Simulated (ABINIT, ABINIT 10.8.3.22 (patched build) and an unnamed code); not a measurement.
## Excitons of KF (Pm-3m): kernels and approximations

Aim: the absorption spectrum of KF (Pm-3m) with electron-hole interaction, and what each part of the kernel does.

Calculated with ABINIT 10.8.3.22 (patched build) and the unnamed code; LDA and many-body steps on it, plane waves.

## 1. Set-up

The structure is cubic, space group Pm-3m (No. 221). The conventional cell has a = 3.259 Å, b = 3.259 Å, c = 3.259 Å, α = 90.00°, β = 90.00°, γ = 90.00°. K has 8 F at 2.82 Å nearest. Nearest to F lie 8 K at 2.82 Å. Farther neighbours and most contacts between anions are not listed.

The cell and positions are those that the Materials Project relaxed with its own functionals (PBE, PBE+U or r2SCAN), kept fixed. This is not the form that KF usually takes at ambient conditions.

## 2. Empty states on the mesh, 4×4×4 mesh, 35 bands

This step: ABINIT 10.8.3.22 (patched build); DFT, LDA, plane waves, norm-conserving pseudopotentials.

The sums over transitions need many empty states on a uniform mesh; this step solves for them.

run.abi

```
acell 3*1.0 Angstrom
rprim 
  3.258955000000 0.000000000000 0.000000000000
  0.000000000000 3.258955000000 0.000000000000
  0.000000000000 0.000000000000 3.258955000000
ntypat 2
znucl 19 9
natom 2
typat 1 2
xred 
  0.000000000000 0.000000000000 0.000000000000
  0.500000000000 0.500000000000 0.500000000000
pp_dirpath "pseudos"
pseudos "K.upf, F.upf"
ecut 36
ngkpt 4 4 4
nshiftk 1
shiftk 0 0 0
kptopt 1
chksymbreak 0
iscf -2
irdden 1
istwfk *1
nband 35
nbdbuf 4
tolwfr 1e-09
nstep 60
prtvol 0
indata_prefix "in"
outdata_prefix "out"
tmpdata_prefix "tmp"
```

On the command line:

```
$ abinit run.abi > log
```

Numbers of over 12 decimals in the logs are rounded to 6 here.

What it wrote:

```text
.Version 10.8.3.22 of ABINIT. v10.8.2 released Aug 2026.

 Symmetries : space group Pm -3 m (#221); Bravais cP (primitive cubic)
[... echo of the input left out ...]
== DATASET  1 ==================================================================
-   mpi_nproc: 1, omp_nthreads: -1 (-1 if OMP is not activated)

--- !DatasetInfo
iteration_state: {dtset: 1, }
dimensions: {natom: 2, nkpt: 10, mband: 35, nsppol: 1, nspinor: 1, nspden: 1, mpw: 2469, }
cutoff_energies: {ecut:  36.0, pawecutdg:  -1.0, }
[...]
0.77859    0.80516    0.80516    0.97186    0.97186    0.97186    1.16148    1.16254
   1.16254    1.16254    1.22717    1.22717    1.37807    1.47519    1.47519    1.47519
   1.71863    1.71880    1.71888
 prteigrs : prtvol=0 or 1, do not print more k-points.

== END DATASET(S) ==============================================================
================================================================================

 -outvars: echo values of variables after computation  --------
            nband          35
             nkpt          10
          spgroup         221
 [... the other variables as echoed above ...]

 Calculation completed.
```

Wall time 12 s (1 MPI rank of Arm Neoverse V1, shared host); peak memory 0.07 GiB.

Numbers from this step:

| Property | Result |
| --- | --- |
| gap | 5.937 eV |
| k of the valence top | 0.5, 0.5, 0 |
| k of the conduction bottom | 0, 0, 0 |
| least direct gap | 5.988 eV |
| k points computed | 10 |
| lowest point of the top converged band, above the valence top | 36.89 eV |

On this mesh the gap is 5.937 eV.

The density comes from a self-consistent run that is not shown.

## 3. Screening, 4×4×4 mesh, 31 bands, screening to 98 eV

The RPA dielectric matrix is built and inverted for each q.

This step: RPA screening on LDA, plane waves, norm-conserving pseudopotentials.

Changes to run.abi since step 2:

```diff
@@ -20,10 +20,11 @@
 chksymbreak 0
-iscf -2
-irdden 1
 istwfk *1
-nband 35
-nbdbuf 4
-tolwfr 1e-09
-nstep 60
-prtvol 0
+occopt 1
+irdwfk 1
+optdriver 3
+nband 31
+ecuteps 3.6
+inclvkb 2
+awtr 1
+symchi 1
 indata_prefix "in"
```

On the command line:

```
$ abinit run.abi > log
```

What it wrote:

```text
.Version 10.8.3.22 of ABINIT. v10.8.2 released Aug 2026.

 Symmetries : space group Pm -3 m (#221); Bravais cP (primitive cubic)
[... echo of the input left out ...]
== DATASET  1 ==================================================================
-   mpi_nproc: 1, omp_nthreads: -1 (-1 if OMP is not activated)

--- !DatasetInfo
iteration_state: {dtset: 1, }
dimensions: {natom: 2, nkpt: 10, mband: 31, nsppol: 1, nspinor: 1, nspden: 1, mpw: 2469, }
cutoff_energies: {ecut:  36.0, pawecutdg:  -1.0, }
[...]
--------------------------------------------------------------------------------
[... chi0 elements left out ...]
 For q-point:  0.000010 0.000020 0.000030
  dielectric constant =   2.0929
  dielectric constant without local fields =   2.2870

  Average fulfillment of the sum rule on Im[epsilon] for q-point    1 :     35.18  [%]
[... wings left out ...]
  q-point number  2        q = ( 0.250000, 0.000000, 0.000000) [r.l.u.]
--------------------------------------------------------------------------------
[... chi0 elements left out ...]
  Average fulfillment of the sum rule on Im[epsilon] for q-point    2 :     54.19  [%]

 [... 8 further q-points ...]
```

Elapsed: 12 s, on 1 MPI rank; peak memory 0.14 GiB.

Numbers from this step:

```yaml
eps_infinity_with_local_fields_on_this_mesh_along_the_program_s_q_direction: 2.093
the_same_without_local_fields: 2.287
plasma_frequency: 25.25 eV
plane_waves_in_the_screening_matrix: 81
```

Local fields lower ε∞ by 8 %. On a Γ-centred mesh this coarse the value itself is usually too large, while a short band sum pulls it down.

## 4. Self-energy, 4×4×4 mesh, 31 bands, screening to 98 eV

The self-energy is evaluated for the states that the input lists, and the levels follow from it, in one-shot runs by the linearised quasiparticle equation.

This step: G0W0 on LDA, plane waves, norm-conserving pseudopotentials.

Changes to run.abi since step 3:

```diff
@@ -23,8 +23,17 @@
 irdwfk 1
-optdriver 3
+optdriver 4
 nband 31
+gwcalctyp 0
+ecutsigx 36
+symsigma 1
+nkptgw 2
+kptgw 
+  0.5000000000 0.5000000000 0.0000000000
+  0.0000000000 0.0000000000 0.0000000000
+bdgw 
+  6 10
+  6 11
 ecuteps 3.6
-inclvkb 2
-awtr 1
-symchi 1
+irdscr 1
+ppmodel 1
 indata_prefix "in"
```

On the command line:

```
$ abinit run.abi > log
```

What it wrote:

```text
.Version 10.8.3.22 of ABINIT. v10.8.2 released Aug 2026.

 Symmetries : space group Pm -3 m (#221); Bravais cP (primitive cubic)
[... echo of the input left out ...]
== DATASET  1 ==================================================================
-   mpi_nproc: 1, omp_nthreads: -1 (-1 if OMP is not activated)

--- !DatasetInfo
iteration_state: {dtset: 1, }
dimensions: {natom: 2, nkpt: 10, mband: 31, nsppol: 1, nspinor: 1, nspden: 1, mpw: 2469, }
cutoff_energies: {ecut:  36.0, pawecutdg:  -1.0, }
[...]
Band     E0 <VxcDFT>   SigX SigC(E0)      Z dSigC/dE  Sig(E)    E-E0       E
[...]
10   8.882 -10.760  -4.750  -2.674   0.890  -0.124  -7.791   2.968  11.851
       11   8.882 -10.760  -4.750  -2.674   0.890  -0.124  -7.791   2.968  11.851

== END DATASET(S) ==============================================================
================================================================================

 -outvars: echo values of variables after computation  --------
           etotal      0.0000000000E+00
            nband          31
             nkpt          10
          spgroup         221
 [... the other variables as echoed above ...]

 Calculation completed.
```

The job ended after 4.8 s (1 MPI rank; peak memory 0.16 GiB).

This step gave:

```
G0W0 gap on the points computed              : 10.03 eV
starting gap on the mesh                     : 5.937 eV
k of the valence top                         : 0.5, 0.5, 0
k of the conduction bottom                   : 0, 0, 0
least direct G0W0 gap on the computed points : 10.09 eV
```

The gap on the mesh goes from 5.94 eV to 10.03 eV, a correction of +4.09 eV.

The gap opens by 4.093 eV; the next steps shift the empty bands rigidly by 4.093 eV.

## 5. Excitons

Light makes an electron and a hole together. The Bethe-Salpeter equation adds their screened attraction and their exchange, in a window of bands around the gap.

This step: Bethe-Salpeter equation on LDA with a scissors shift, plane waves, norm-conserving pseudopotentials.

Changes to run.abi since step 4:

```diff
@@ -23,17 +23,17 @@
 irdwfk 1
-optdriver 4
-nband 31
-gwcalctyp 0
-ecutsigx 36
-symsigma 1
-nkptgw 2
-kptgw 
-  0.5000000000 0.5000000000 0.0000000000
-  0.0000000000 0.0000000000 0.0000000000
-bdgw 
-  6 10
-  6 11
+optdriver 99
+bs_calctype 1
+mbpt_sciss 4.093 eV
+bs_loband 6
+nband 12
+bs_exchange_term 1
+bs_coulomb_term 11
+bs_coupling 0
+bs_algorithm 1
+bs_freq_mesh 0 16 0.1 eV
+zcut 0.15 eV
 ecuteps 3.6
+ecutwfn 18
+inclvkb 2
 irdscr 1
-ppmodel 1
 indata_prefix "in"
```

On the command line:

```
$ abinit run.abi > log
```

What it wrote:

```text
.Version 10.8.3.22 of ABINIT. v10.8.2 released Aug 2026.

 Symmetries : space group Pm -3 m (#221); Bravais cP (primitive cubic)
[... echo of the input left out ...]
== DATASET  1 ==================================================================
-   mpi_nproc: 1, omp_nthreads: -1 (-1 if OMP is not activated)

--- !DatasetInfo
iteration_state: {dtset: 1, }
dimensions: {natom: 2, nkpt: 10, mband: 12, nsppol: 1, nspinor: 1, nspden: 1, mpw: 872, }
cutoff_energies: {ecut:  18.0, pawecutdg:  -1.0, }
electrons: {nelect:   1.60000000E+01, charge:   0.00000000E+00, occopt:   1.00000000E+00, tsmear:   1.00000000E-02, }

 Exciton: Calculation of dielectric properties by solving the Bethe-Salpeter equation
 in frequency domain and reciprocal space on a transitions basis set.
 Based on a program developed by L. Reining, V. Olevano, F. Sottile,
 S. Albrecht, and G. Onida. Incorporated in ABINIT by M. Giantomassi.

.Using double precision arithmetic ; gwpc =  8

[... cell and pseudopotentials left out ...]
--------------------------------------------------------------------------------

 ==== K-mesh for the wavefunctions ====
 Number of points in the irreducible wedge :    10
[... list of points left out ...]
 Together with 48 symmetry operations and time-reversal symmetry
 yields    64 points in the full Brillouin Zone.

 ==== Q-mesh for the screening function ====
 Number of points in the irreducible wedge :    10
[... list of points left out ...]
 Together with 48 symmetry operations and time-reversal symmetry
 yields    64 points in the full Brillouin Zone.

 vcoul_init : cutoff-mode = AUXILIARY_FUNCTION
 q-points for optical limit:   1
     1)      0.000010    0.000020    0.000030
 setmesh: FFT mesh size selected  =    18x   18x   18
          total number of points  =         5832

 ==== Fundamental parameters for the solution of the Bethe-Salpeter equation: ====
 Algorithm: Direct diagonalization.
 Dimension of the v, W matrices,  npweps  = 81
 Cutoff for the wavefunctions,    npwwfn  = 847
 Number of k-points in the IBZ,   nkibz   = 10
 Highest empty band included,     nband   = 12
 === Spin UP ===
 Number of resonant transitions          768
 Lowest occupied state                   6
 Highest occupied state                  8
 Lowest unoccupied state                 9
 Highest unoccupied state                12
 Minimum frequency [eV]           Emin    =   0.00
 Maximum frequency [eV]           Emax    =  16.00
 Frequency step [eV]              dE      =   0.10
 Lorentzian broadening [eV]       eta     =   0.15
 RPA L0 with KS energies and KS wavefunctions
 Scissors operator energy [eV] =          4.09
 Local fields effects (v term) included
 Excitonic effects (W term) included
 Full W_GG' included
 W is read from an external SCR file
 Resonant-only calculation (Hermitian case)

 Calculating epsilon_Macro(q-->0,w), along the following directions:
 q = (  0.980161  0.000000  0.000000) [r.l.u.]
 q = (  0.000000  0.980161  0.000000) [r.l.u.]
 q = (  0.000000  0.000000  0.980161) [r.l.u.]
 q = (  0.980161  0.000000  0.000000) [r.l.u.]
 q = (  0.000000  0.980161  0.000000) [r.l.u.]
 q = (  0.000000  0.000000  0.980161) [r.l.u.]
 Number of electrons calculated from density =   15.9808; Expected =   16.0000
 average of density, n =  0.068417
 r_s =    1.5168
 omega_plasma =   25.2312 [eV]

. Writing resonant excitonic Hamiltonian on file out_BSR; file size=   0.00 [Gb].
 Direct diagonalization of the resonant excitonic Hamiltonian, Matrix size= 768
. Using LAPACK sequential version.
 Excitonic eigenvalues in eV up to n=   32
   8.38175   8.38260   8.38316   9.56816   9.57106   9.57233   9.98412   9.98471
   9.98718   9.99072   9.99446   9.99481  10.22483  10.22488  10.22489  10.42361
  10.42685  10.42930  10.51871  10.52003  10.52789  10.52826  10.52885  10.59552
  10.59808  10.59834  10.77358  10.77687  10.77830  10.78346  10.78648  10.78980

 First excitonic eigenvalue=    8.38 [eV]
 Last  excitonic eigenvalue=   18.50 [eV]

 GW  direct gap      10.08  0.00 [eV]
 EXC direct gap       8.38  0.00 [eV]
 EXC binding energy   1.70  0.00 [eV]

 Excitonic eigenvalues up to the GW energy gap [eV]
  1 (  8.38  0.00)
  2 (  8.38  0.00)
  3 (  8.38  0.00)
  4 (  9.57  0.00)
  5 (  9.57  0.00)
  6 (  9.57  0.00)
[...]
10 (  9.99  0.00)
 11 (  9.99  0.00)
 12 (  9.99  0.00)

 Macroscopic dielectric function:
 omega [eV] <KS_RPA_nlf>  <GW_RPA_nlf>  <BSE>
   0.0000   1.5324   0.0000   1.3690   0.0000   1.4715   0.0000
   0.1000   1.5325   0.0002   1.3690   0.0001   1.4715   0.0001
   0.2000   1.5327   0.0004   1.3691   0.0001   1.4717   0.0003
   0.3000   1.5330   0.0006   1.3692   0.0002   1.4719   0.0004
   0.4000   1.5335   0.0008   1.3693   0.0002   1.4722   0.0006
   0.5000   1.5341   0.0010   1.3695   0.0003   1.4726   0.0007
   0.6000   1.5348   0.0012   1.3697   0.0004   1.4732   0.0008
   0.7000   1.5357   0.0014   1.3700   0.0004   1.4738   0.0010
   0.8000   1.5367   0.0016   1.3703   0.0005   1.4745   0.0011
   0.9000   1.5378   0.0018   1.3707   0.0006   1.4752   0.0013

 Writing KS-RPA macroscopic dielectric function without local fields to file: out_RPA_NLF_MDF
 Writing GW-RPA macroscopic dielectric function without local fields to file: out_GW_NLF_MDF
 Writing EXC Macroscopic dielectric function to file: out_EXC_MDF

== END DATASET(S) ==============================================================
================================================================================

 -outvars: echo values of variables after computation  --------
           etotal      0.0000000000E+00
            nband          12
             nkpt          10
          spgroup         221
 [... the other variables as echoed above ...]

 Calculation completed.
```

The job ended after 22 s (1 MPI rank; peak memory 0.07 GiB).

This step gave:

* direct gap of the transition levels: 10.08 eV
* transitions in the window: 768
* first strong exciton (over a fiftieth of the strongest listed): 8.382 eV
* lowest state: 8.382 eV
* binding of the lowest state below the direct gap: 1.699 eV
* Coulomb term of one mesh cell: 1.499 eV

The binding is 1.1 times the screened Coulomb term of one mesh cell (1.50 eV), so it is not shown settled.

The lowest state lies at 8.382 eV, 1.699 eV under the direct gap.

Lines within 3 meV are set at the lowest of them, and the highest group, which the list may cut short, is left out. Lines of the exciton spectrum (strongest = 100):

| position (eV) | lines merged | oscillator strength, relative |
| --- | --- | --- |
| 8.382 | 3 | 94 |
| 9.568 | 3 | 100 |
| 9.984 | 3 | 0.0 |
| 9.991 | 1 | 0.0 |
| 9.995 | 2 | 0.0 |
| 10.225 | 3 | 0.0 |

The ε₂ has structure finer than the step of the table below, so its rows give means over 0.5 eV, whole bins alone (the curve runs from 0 to 15.9 eV). Peaks (eV: height): BSE 8.40: 3.34, 9.60: 3.52, 10.40: 2.00, 11.70: 1.30, 14.20: 1.29; no electron-hole interaction 10.10: 0.649, 11.60: 1.20, 12.60: 2.10, 13.40: 3.42, 15.70: 1.56; Kohn-Sham, no shift 6.00: 0.654, 7.50: 1.21, 8.50: 2.08, 9.30: 3.37, 11.60: 1.56.

Mean over the three Cartesian directions of q; broadening 0.15 eV; transition window only. Limits: finite bands, cutoff and mesh; coarse k mesh; exciton not shown settled in the k mesh. Table of ε₂ by photon energy; means over each step:

| photon energy (eV) | BSE | no electron-hole interaction | Kohn-Sham, no shift |
| --- | --- | --- | --- |
| 0.5 | 6.9e-4 | 3.1e-4 | 0.00100 |
| 1.0 | 0.00141 | 6.4e-4 | 0.00203 |
| 1.5 | 0.00217 | 9.6e-4 | 0.00317 |
| 2.0 | 0.00301 | 0.00131 | 0.00446 |
| 2.5 | 0.00396 | 0.00168 | 0.00601 |
| 3.0 | 0.00509 | 0.00210 | 0.00794 |
| 3.5 | 0.00644 | 0.00254 | 0.0105 |
| 4.0 | 0.00815 | 0.00306 | 0.0142 |
| 4.5 | 0.0104 | 0.00365 | 0.0204 |
| 5.0 | 0.0134 | 0.00434 | 0.0337 |
| 5.5 | 0.0178 | 0.00517 | 0.0977 |
| 6.0 | 0.0246 | 0.00620 | 0.414 |
| 6.5 | 0.0363 | 0.00748 | 0.130 |
| 7.0 | 0.0607 | 0.00915 | 0.200 |
| 7.5 | 0.132 | 0.0114 | 0.801 |
| 8.0 | 0.707 | 0.0147 | 0.978 |
| 8.5 | 1.93 | 0.0201 | 1.81 |
| 9.0 | 0.546 | 0.0312 | 1.43 |
| 9.5 | 2.20 | 0.0734 | 2.76 |
| 10.0 | 0.913 | 0.397 | 1.84 |
| 10.5 | 1.47 | 0.161 | 0.713 |
| 11.0 | 0.972 | 0.159 | 0.899 |
| 11.5 | 0.930 | 0.744 | 1.22 |
| 12.0 | 1.08 | 0.788 | 0.942 |
| 12.5 | 0.835 | 1.86 | 0.721 |
| 13.0 | 0.398 | 1.26 | 0.179 |
| 13.5 | 0.479 | 2.73 | 0.105 |
| 14.0 | 0.922 | 2.12 | 0.0621 |
| 14.5 | 0.915 | 0.750 | 0.0277 |
| 15.0 | 0.554 | 0.907 | 0.0206 |
| 15.5 | 0.154 | 1.10 | 0.0283 |

## 6. Triplet (no exchange term)

Changes to run.abi since step 5:

```diff
@@ -27,4 +27,4 @@
 bs_loband 6
-nband 12
-bs_exchange_term 1
+nband 11
+bs_exchange_term 0
 bs_coulomb_term 11
@@ -32,3 +32,3 @@
 bs_algorithm 1
-bs_freq_mesh 0 16 0.1 eV
+bs_freq_mesh 0 14 0.1 eV
 zcut 0.15 eV
```

On the command line:

```
$ abinit run.abi > log
```

What it wrote:

```text
.Version 10.8.3.22 of ABINIT. v10.8.2 released Aug 2026.

 Symmetries : space group Pm -3 m (#221); Bravais cP (primitive cubic)
[... echo of the input left out ...]
== DATASET  1 ==================================================================
-   mpi_nproc: 1, omp_nthreads: -1 (-1 if OMP is not activated)

--- !DatasetInfo
iteration_state: {dtset: 1, }
dimensions: {natom: 2, nkpt: 10, mband: 11, nsppol: 1, nspinor: 1, nspden: 1, mpw: 872, }
cutoff_energies: {ecut:  18.0, pawecutdg:  -1.0, }
electrons: {nelect:   1.60000000E+01, charge:   0.00000000E+00, occopt:   1.00000000E+00, tsmear:   1.00000000E-02, }

 Exciton: Calculation of dielectric properties by solving the Bethe-Salpeter equation
 in frequency domain and reciprocal space on a transitions basis set.
 Based on a program developed by L. Reining, V. Olevano, F. Sottile,
 S. Albrecht, and G. Onida. Incorporated in ABINIT by M. Giantomassi.

.Using double precision arithmetic ; gwpc =  8

[... cell and pseudopotentials left out ...]
--------------------------------------------------------------------------------

 ==== K-mesh for the wavefunctions ====
 Number of points in the irreducible wedge :    10
[... list of points left out ...]
 Together with 48 symmetry operations and time-reversal symmetry
 yields    64 points in the full Brillouin Zone.

 ==== Q-mesh for the screening function ====
 Number of points in the irreducible wedge :    10
[... list of points left out ...]
 Together with 48 symmetry operations and time-reversal symmetry
 yields    64 points in the full Brillouin Zone.

 vcoul_init : cutoff-mode = AUXILIARY_FUNCTION
 q-points for optical limit:   1
     1)      0.000010    0.000020    0.000030
 setmesh: FFT mesh size selected  =    18x   18x   18
[...]
average of density, n =  0.068417
 r_s =    1.5168
 omega_plasma =   25.2312 [eV]

. Writing resonant excitonic Hamiltonian on file out_BSR; file size=   0.00 [Gb].
 Direct diagonalization of the resonant excitonic Hamiltonian, Matrix size= 576
. Using LAPACK sequential version.
 Excitonic eigenvalues in eV up to n=   32
   8.31974   8.32117   8.32249   9.48190   9.48563   9.48790   9.98168   9.98310
   9.98434  10.00136  10.00392  10.00475  10.22476  10.22482  10.22484  10.40147
  10.40474  10.40642  10.45260  10.49330  10.49578  10.52190  10.52256  10.52318
  10.57673  10.58003  10.58019  10.77726  10.77994  10.78397  10.78689  10.79262

 First excitonic eigenvalue=    8.32 [eV]
 Last  excitonic eigenvalue=   15.05 [eV]

 GW  direct gap      10.08  0.00 [eV]
 EXC direct gap       8.32  0.00 [eV]
 EXC binding energy   1.76  0.00 [eV]

 Excitonic eigenvalues up to the GW energy gap [eV]
  1 (  8.32  0.00)
  2 (  8.32  0.00)
  3 (  8.32  0.00)
[...]
11 ( 10.00  0.00)
 12 ( 10.00  0.00)

 Macroscopic dielectric function:
 omega [eV] <KS_RPA_nlf>  <GW_RPA_nlf>  <BSE>
   0.0000   1.4839   0.0000   1.3326   0.0000   1.4377   0.0000
   0.1000   1.4839   0.0002   1.3326   0.0001   1.4377   0.0001
   0.2000   1.4841   0.0004   1.3327   0.0001   1.4378   0.0003
[...]
0.8000   1.4879   0.0015   1.3338   0.0005   1.4406   0.0011
   0.9000   1.4890   0.0017   1.3342   0.0005   1.4414   0.0013

 Writing KS-RPA macroscopic dielectric function without local fields to file: out_RPA_NLF_MDF
 Writing GW-RPA macroscopic dielectric function without local fields to file: out_GW_NLF_MDF
 Writing EXC Macroscopic dielectric function to file: out_EXC_MDF

== END DATASET(S) ==============================================================
================================================================================

 -outvars: echo values of variables after computation  --------
           etotal      0.0000000000E+00
            nband          11
             nkpt          10
          spgroup         221
 [... the other variables as echoed above ...]

 Calculation completed.
```

Elapsed: 13 s, on 1 MPI rank; peak memory 0.07 GiB.

The lowest triplet lies at 8.320 eV; without spin-orbit coupling triplets are dark, so no spectrum is read.

[end of part 1 of 3]

[Paths, hosts, dates, memory and timing lines, banners, echoed tables and standing remarks are left out of the program output.]

[Logs are printed without paths, hosts, clocks, repeated set-up lines and the standing remarks that a program may print on its own settings, such as how far it seeks lower states.]

[Runs of the session that timed out or met a known fault of the program may be left out.]

[Hosts, paths, dates, database ids (printed as entryN), source tags and the programs' standing remarks are cut or masked in the printed files.]

[G0W0 gaps are taken among the corrected bands and points alone; a level outside them can change the order at an edge.]

[Where the unnamed code stands beside ABINIT at settings called matched, ABINIT's density can come from a denser mesh and the files from another edition; pairs whose starting gaps differed by over 0.03 eV were left out, so agreement reads better than it is.]
